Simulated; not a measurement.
# KCaF3 (Pm-3m): following an unstable mode, part 2 of 3

Which phase does KCaF3 (Pm-3m) fall into along its unstable mode, and how much energy does it gain?

DFT PBEsol, scalar-relativistic, plane waves, PAW; PAW set soft_1.

So far, highest frequency on the path or at a solved wavevector (cm⁻¹): step 2 (phonons on a q mesh) 511. Also lowest frequency on the path (cm⁻¹): step 2 -97.0.

### 4. The mode frozen in, largest atomic shift 0.45 Å

The atoms are moved along the unstable eigenvector, the largest shift by 0.45 Å, with the cell fixed.

input.yaml reads:

```yaml
crystal:
  lattice:
    - [4.4069609864, 4.4069609864, 0.0]
    - [4.4069609864, 0.0, 4.4069609864]
    - [4.4069609864, 0.0, -4.4069609864]
  atoms:
    - { symbol: K, position: [0.5, 0.25, 0.75] }
    - { symbol: K, position: [0.5, 0.75, 0.25] }
    - { symbol: Ca, position: [0.0, 0.0, 0.0] }
    - { symbol: Ca, position: [0.0, 0.5, 0.5] }
    - { symbol: F, position: [0.5, 0.6989444085, 0.8010555915] }
    - { symbol: F, position: [0.5, 0.3010555915, 0.1989444085] }
    - { symbol: F, position: [0.1021111831, 0.1989444085, 0.6989444085] }
    - { symbol: F, position: [-0.1021111831, 0.8010555915, 0.3010555915] }
    - { symbol: F, position: [0.0, 0.25, 0.25] }
    - { symbol: F, position: [0.0, 0.75, 0.75] }
kpoints:
  mp_grid: { grid: [6, 6, 6] }
hamiltonian:
  xc: pbesol
  pseudopotentials: { kind: paw, paw: { folder: soft_1 }, xc_functional: pbe }
scf:
  occupations: { method: gaussian, width: 0.02 }
output:
  forces: true
  stress: true
  eigenvalues: true
```

Launch:

```sh
dft run input.yaml --threads 4 --pin off --max-ram 10240MiB --backend cpu --events-out ev --progress --plain --runs-dir out
```

Numbers of over 12 decimals in the logs are rounded to 6 here.

The log of the run:

```text
[...]
Crystal: 10 atoms, lattice volume = 171.178 Å³
Basis set: ecut = 420 eV, 3383 PW (Γ), exchange–correlation on 90×90×90 points (8 copies of the dense FFT grid, shifted against one another)
Bands: 50, of which v1, the nominal top of the filled ones, is band 40 counted from 1 (39 counted from 0)
Symmetry: 16 space group operations
[...]
k-points: 30 of 216
[...]
k-point 0: bands = [... 36 lower, 1.2397, 1.2397, 1.3175, 1.3175, 7.7305, 10.2723, 10.2723, 10.4814, ... 5 higher]
  k-point 1: bands = [... 36 lower, 1.2100, 1.2361, 1.2791, 1.2918, 8.0099, 10.3479, 10.3858, 10.5613, ... 5 higher]
  k-point 2: bands = [... 36 lower, 1.1553, 1.2014, 1.2157, 1.2414, 8.7454, 10.5246, 10.5949, 10.6676, ... 5 higher]
  k-point 29: bands = [... 36 lower, 0.9144, 1.2138, 1.2138, 1.2844, 9.7215, 10.4508, 10.6522, 10.6522, ... 5 higher]
[key lines of the parts left out:]
SCF converged after 10 iterations
Free energy (F): -11439.924507 eV
Fermi energy:    4.528890 eV
P = ⅓ Tr σ = -1.1339 GPa (-11.339 kbar)
```

Elapsed: 5.3 s, on 4 threads of Arm Neoverse V1, shared host; peak memory 0.61 GiB; 20 s of CPU time.

This step gave:

| Quantity | Value |
| --- | --- |
| pressure | -1.134 GPa |
| gap on the k-mesh | 6.403 eV |
| energy from the undistorted cell | -15.88 meV/atom |

The energy, extrapolated to zero smearing, is -15.88 meV/atom against the undistorted cell.

The run ends at a pressure of -1.13 GPa, with forces up to 0.064 eV/Å.

### 5. Energy along the mode, all amplitudes (two of the runs are shown above)

An imaginary frequency means negative curvature, so the energy should fall and then rise again as anharmonic terms take over.

This step gave:

```
depth at the lowest point sampled  : 15.88 meV/atom
largest atomic shift at that point : 0.45 Å
```

The energy from the parent by largest atomic shift:

```tsv
largest atomic shift (Å)	energy from the parent (meV/atom)
0.000	0
0.040	-0.21
0.080	-0.831
0.140	-2.47
0.220	-5.73
0.320	-10.6
0.450	-15.9
0.600	-14.7
```

Displacement at unit largest shift by atom:

```tsv
atom	x (Å)	y (Å)	z (Å)	size
K1	0.00	0.00	0.00	0.00
K2	0.00	0.00	0.00	0.00
Ca3	0.00	0.00	0.00	0.00
Ca4	0.00	0.00	0.00	0.00
F5	0.00	0.00	-1.00	1.00
F6	0.00	0.00	1.00	1.00
F7	0.00	1.00	0.00	1.00
F8	0.00	-1.00	0.00	1.00
F9	0.00	0.00	0.00	0.00
F10	0.00	0.00	0.00	0.00
```

The lowest of the steps tried is at 0.45 Å, 15.9 meV/atom below the parent; the bottom of the well need not coincide with a step.

### 6. Relaxing from the distorted cell

Starting from the lowest point found, all atoms and the cell are let go, so that strain and other modes of the same symmetry can join in.

Edit input.yaml of step 4 so:

```diff
@@ -22,3 +22,3 @@
 scf:
-  occupations: { method: gaussian, width: 0.02 }
+  occupations: { method: fixed }
 output:
@@ -27 +27,6 @@
   eigenvalues: true
+relax:
+  adjacent_minimum: "off"
+  f_tol: 0.002
+  max_steps: 120
+  cell: { stress_tol: 0.03 }
```

The log of the run:

```text
[...]
Crystal: 10 atoms, lattice volume = 171.178 Å³
Basis set: ecut = 420 eV, 3383 PW (Γ), exchange–correlation on 90×90×90 points (8 copies of the dense FFT grid, shifted against one another)
Bands: 50, of which v1, the nominal top of the filled ones, is band 40 counted from 1 (39 counted from 0)
Symmetry: 16 space group operations
[...]
k-points: 30 of 216
[...]
SCF iter   1: F=—  HF=-11453.488915 eV  |F-HF|=—  |Δ(HF+E_count)|=         —  Δρ=1.83e-1  dr2=5.25e1  ethr=3.10e-3  ⟨swp⟩=7.5  Hψ=7140  notcnv=0  defer=193
[...]
SCF iter  10: F=-11439.924507 eV  HF=-11439.924507 eV  |F-HF|=5.66e-9  |Δ(HF+E_count)|=   2.09e-7  Δρ=1.82e-6  dr2=8.27e-9  ethr=1.25e-10  ⟨swp⟩=15.0  Hψ=9000  notcnv=0
SCF 1 converged in 10 iterations: F = -11439.924507 eV  dr2 = 8.27e-9
[...]
relax step   1: F+E_penalty+E_count = -11439.92450741 eV  Δ(F+E_penalty+E_count) = +0.000e0 eV  max|allowed force component| = 6.358e-2 eV/Å  Δτ_max = 0.0000 Å  P = -1.134 GPa  Ω = 171.178 Å³  (10 SCF iters, dr2 threshold 1.00e-7 eV, accepted)
Crystal: 10 atoms, lattice volume = 166.810 Å³
Basis set: ecut = 420 eV, 3271 PW (Γ), exchange–correlation on 90×90×90 points (8 copies of the dense FFT grid, shifted against one another)
[...]
iter 1 solved again at ethr=5.02e-5 eV; its pass at ethr=3.10e-3 eV (dr2=4.02e-2 eV) is discarded
[...]
SCF iter   6: F=-11439.971725 eV  HF=-11439.971725 eV  |F-HF|=1.19e-7  |Δ(HF+E_count)|=   3.74e-6  Δρ=1.68e-5  dr2=2.98e-7  ethr=1.25e-9  ⟨swp⟩=11.3  Hψ=7829  notcnv=0
SCF 2 converged in 6 iterations: F = -11439.971725 eV  dr2 = 2.98e-7
relax step   2: F+E_penalty+E_count = -11439.97172520 eV  Δ(F+E_penalty+E_count) = -4.722e-2 eV  max|allowed force component| = 5.459e-2 eV/Å  Δτ_max = 0.0585 Å  P = -0.070 GPa  Ω = 166.810 Å³  energy of the carried Pulay correction = +6.776e-3 eV  (6 SCF iters, dr2 threshold 1.00e-6 eV, accepted)
Crystal: 10 atoms, lattice volume = 165.012 Å³
Basis set: ecut = 420 eV, 3223 PW (Γ), exchange–correlation on 90×90×90 points (8 copies of the dense FFT grid, shifted against one another)
[...]
SCF iter   6: F=-11439.985559 eV  HF=-11439.985560 eV  |F-HF|=7.61e-8  |Δ(HF+E_count)|=   2.23e-6  Δρ=1.21e-5  dr2=1.69e-7  ethr=5.46e-10  ⟨swp⟩=11.4  Hψ=7879  notcnv=0
SCF 3 converged in 6 iterations: F = -11439.985559 eV  dr2 = 1.69e-7
relax step   3: F+E_penalty+E_count = -11439.98555948 eV  Δ(F+E_penalty+E_count) = -1.383e-2 eV  max|allowed force component| = 1.110e-2 eV/Å  Δτ_max = 0.0740 Å  P = +0.085 GPa  Ω = 165.012 Å³  energy of the carried Pulay correction = +9.615e-3 eV  (6 SCF iters, dr2 threshold 4.37e-7 eV, accepted)
[...]
relax step   4: F+E_penalty+E_count = -11439.98520790 eV  Δ(F+E_penalty+E_count) = +3.516e-4 eV  max|allowed force component| = 6.917e-4 eV/Å  Δτ_max = 0.0098 Å  P = +0.001 GPa  Ω = 165.411 Å³  energy of the carried Pulay correction = +8.983e-3 eV  (5 SCF iters, dr2 threshold 5.92e-8 eV, accepted)
[...]
relax step   5: F+E_penalty+E_count = -11439.97901040 eV  Δ(F+E_penalty+E_count) = +6.198e-3 eV  max|allowed force component| = 5.343e-4 eV/Å  Δτ_max = 0.0000 Å  P = -0.094 GPa  Ω = 165.411 Å³  stress off target by 1.34e-1 GPa  SCF on the basis re-selected at this cell (its energy is not comparable with the rows above)  (7 SCF iters)
[...]
relax step   6: F+E_penalty+E_count = -11439.97972630 eV  Δ(F+E_penalty+E_count) = -7.159e-4 eV  max|allowed force component| = 6.334e-4 eV/Å  Δτ_max = 0.0041 Å  P = -0.006 GPa  Ω = 165.071 Å³  energy of the carried Pulay correction = +5.337e-4 eV  (5 SCF iters, dr2 threshold 4.51e-8 eV, accepted)
[...]
SCF iter   6: F=-11439.979142 eV  HF=-11439.979142 eV  |F-HF|=9.09e-12  |Δ(HF+E_count)|=  1.46e-11  Δρ=1.01e-7  dr2=1.03e-11  ethr=1.00e-12  ⟨swp⟩=4.0  Hψ=4500  notcnv=0
SCF 7 converged in 6 iterations: F = -11439.979142 eV  dr2 = 1.03e-11
relax step   7: F+E_penalty+E_count = -11439.97914218 eV  Δ(F+E_penalty+E_count) = +5.841e-4 eV  max|allowed force component| = 6.123e-4 eV/Å  Δτ_max = 0.0000 Å  P = -0.010 GPa  Ω = 165.071 Å³  stress off target by 2.43e-2 GPa  SCF on the basis re-selected at this cell (its energy is not comparable with the rows above)  (6 SCF iters)
[...]
SCF converged after 6 iterations
Free energy (F): -11439.979142 eV
[...]
Internal energy: -11439.979142 eV  (E = F + TS)
E sigma→0 (E₀):  -11439.979142 eV
Fermi energy:    1.561585 eV
[...]
--- Forces (eV/Å), atoms counted from 1 ---
  atom   1  K     -0.00000000    -0.00000000     0.00000000
  atom   2  K      0.00000000     0.00000000     0.00000000
  atom   3  Ca    -0.00000000    -0.00000000     0.00000000
  atom   4  Ca     0.00000000    -0.00000000     0.00000000
  atom   5  F     -0.00000000     0.00000000     0.00061234
  atom   6  F      0.00000000    -0.00000000    -0.00061234
  atom   7  F     -0.00000000    -0.00061234    -0.00000000
  atom   8  F      0.00000000     0.00061234     0.00000000
  atom   9  F     -0.00000000    -0.00000000     0.00000000
  atom  10  F      0.00000000     0.00000000    -0.00000000
  max |Σ_I F_I| component: 2.17e-19 eV/Å
--- Stress (GPa, compression-positive) ---
        0.018189       0.000000      -0.000000
        0.000000      -0.024312       0.000000
       -0.000000       0.000000      -0.024312
  P = ⅓ Tr σ = -0.0101 GPa (-0.101 kbar)
--- Band table (eV; the first three rows and the last of 30) ---
  k-point 0: bands = [... 36 lower, 1.5436, 1.5436, 1.5616, 1.5616, 8.1733, 10.5600, 10.5600, 10.7447, ... 6 higher]
  k-point 1: bands = [... 36 lower, 1.4655, 1.5079, 1.5256, 1.5396, 8.4608, 10.6289, 10.6724, 10.8299, ... 6 higher]
  k-point 2: bands = [... 36 lower, 1.4071, 1.4453, 1.5194, 1.5204, 9.2127, 10.8087, 10.9193, 10.9862, ... 6 higher]
  k-point 29: bands = [... 36 lower, 1.1898, 1.4678, 1.5518, 1.5518, 10.0415, 10.8574, 10.8574, 10.9655, ... 6 higher]
--- Relaxed structure (5 steps of the walk, 5 accepted, 2 SCFs on fresh bases) ---
  F+E_penalty+E_count = -11439.97914218 eV   max|allowed force component| = 6.123e-4 eV/Å   (the final SCF, on the basis selected at the relaxed cell)
  cell:  # Å, volume = 165.0709 Å³
    - [4.437291, 4.312820, 0]
    - [4.437291, 0, 4.312820]
    - [4.437291, 0, -4.312820]
  atoms:
    - { symbol: K, position: [0.500000, 0.250000, 0.75] }
    - { symbol: K, position: [0.500000, 0.75, 0.250000] }
    - { symbol: Ca, position: [-7.872651840260038e-19, 3.936325920130019e-19, 3.936325920130019e-19] }
    - { symbol: Ca, position: [-7.872651840260039e-19, 0.5, 0.5] }
    - { symbol: F, position: [0.500000, 0.684554, 0.815446] }
    - { symbol: F, position: [0.500000, 0.315446, 0.184554] }
    - { symbol: F, position: [0.130892, 0.184554, 0.684554] }
    - { symbol: F, position: [-0.130892, 0.815446, 0.315446] }
    - { symbol: F, position: [-7.872651840260038e-19, 0.25, 0.25] }
    - { symbol: F, position: [-7.872651840260037e-19, 0.75, 0.75] }
```

The job ended after 30 s (4 threads; peak memory 0.64 GiB; 2 min of CPU time).

Relaxation path:

```tsv
step	energy less that of the first step (eV)	largest force component (eV/Å)	pressure (GPa)	volume (Å³)
1	0.0000	0.0636	-1.13	171.18
2	-0.0472	0.0546	-0.07	166.81
3	-0.0611	0.0111	0.09	165.01
4	-0.0607	0.0007	0.00	165.41
5*	-0.0545	0.0005	-0.09	165.41
6	-0.0552	0.0006	-0.01	165.07
7*	-0.0546	0.0006	-0.01	165.07
```

Relaxation steps marked * repeat the geometry before them on a plane-wave basis chosen anew for their cell, so energy and pressure can jump there.

Forces are held to the 16 operations that the run works with; a distortion that breaks them can't arise in this run.

```tsv
conventional cell, symmetrised	before	after	change
a (Å)	6.232	6.099	-2.1 %
b (Å)	6.232	6.099	-2.1 %
c (Å)	8.814	8.875	+0.7 %
volume (Å³/atom)	17.12	16.51	-3.6 %
```

The atoms that moved most (Å, as changes of fractional coordinates times the final cell):

```tsv
atom	dx	dy	dz	length
F7	0.000	0.124	0.000	0.124
F6	0.000	0.000	0.124	0.124
F8	0.000	-0.124	0.000	0.124
F5	0.000	0.000	-0.124	0.124
```

This step gave:

```
pressure          : -0.01015 GPa
gap on the k-mesh : 6.612 eV
volume per atom   : 16.51 Å³
```

The distorted start has space group I4/mcm; the relaxation ends in I4/mcm.

### 7. The new phase in its own primitive cell

The relaxed structure is symmetrised, reduced to its primitive cell and relaxed tightly, as its phonons need.

input.yaml, the sections that differ from step 6:

```yaml
crystal:
  lattice:
    - [-3.0496240788, 3.0496240788, 4.437291046]
    - [3.0496240788, -3.0496240788, 4.437291046]
    - [3.0496240788, 3.0496240788, -4.437291046]
  atoms:
    - { symbol: K, position: [0.75, 0.25, 0.5] }
    - { symbol: K, position: [0.25, 0.75, 0.5] }
    - { symbol: Ca, position: [0.0, 0.0, 0.0] }
    - { symbol: Ca, position: [0.5, 0.5, 0.0] }
    - { symbol: F, position: [0.8154460801, 0.6845539199, 0.5] }
    - { symbol: F, position: [0.1845539199, 0.3154460801, 0.5] }
    - { symbol: F, position: [0.6845539199, 0.1845539199, 0.8691078398] }
    - { symbol: F, position: [0.3154460801, 0.8154460801, 0.1308921602] }
    - { symbol: F, position: [0.25, 0.25, 0.0] }
    - { symbol: F, position: [0.75, 0.75, 0.0] }
relax:
  adjacent_minimum: "off"
  f_tol: 0.001
  max_steps: 60
  cell: { stress_tol: 0.01 }
# kpoints, hamiltonian, scf, output: as in step 6
```

The log of the run:

```text
[...]
Crystal: 10 atoms, lattice volume = 165.071 Å³
Basis set: ecut = 420 eV, 3223 PW (Γ), exchange–correlation on 90×90×90 points (8 copies of the dense FFT grid, shifted against one another)
Bands: 50, of which v1, the nominal top of the filled ones, is band 40 counted from 1 (39 counted from 0)
Symmetry: 16 space group operations
[...]
k-points: 30 of 216
[...]
- { symbol: K, position: [0.250000, 0.75, 0.5] }
    - { symbol: Ca, position: [0, 0, 0] }
    - { symbol: Ca, position: [0.5, 0.5, 0] }
    - { symbol: F, position: [0.815494, 0.684506, 0.5] }
    - { symbol: F, position: [0.184506, 0.315494, 0.5] }
    - { symbol: F, position: [0.684506, 0.184506, 0.869013] }
    - { symbol: F, position: [0.315494, 0.815494, 0.130987] }
    - { symbol: F, position: [0.25, 0.25, 0] }
    - { symbol: F, position: [0.75, 0.75, 0] }
[key lines of the parts left out:]
SCF converged after 6 iterations
Free energy (F): -11439.979125 eV
Fermi energy:    1.563711 eV
P = ⅓ Tr σ = -0.0023 GPa (-0.023 kbar)
```

The job ended after 17 s (4 threads; peak memory 0.63 GiB).

Little changed from the start: no atom moved by 0.005 Å and no cell edge by 0.1 %.

Numbers from this step:

| Property | Result |
| --- | --- |
| pressure | -0.002326 GPa |
| volume per atom | 16.50 Å³ |
| direct gap on mesh | 6.612 eV |

The largest force component left is 0.045 meV/Å and the pressure is -0.002 GPa, within the tolerances set. The cell now holds 16.50 Å³/atom.

(Continued in part 3 of 3.)

[Logs are printed without paths, hosts, clocks, repeated set-up lines and the standing remarks that a program may print on its own settings, such as how far it seeks lower states.]

[Hosts, paths, dates, database ids (printed as entryN), source tags and the programs' standing remarks are cut or masked in the printed files.]
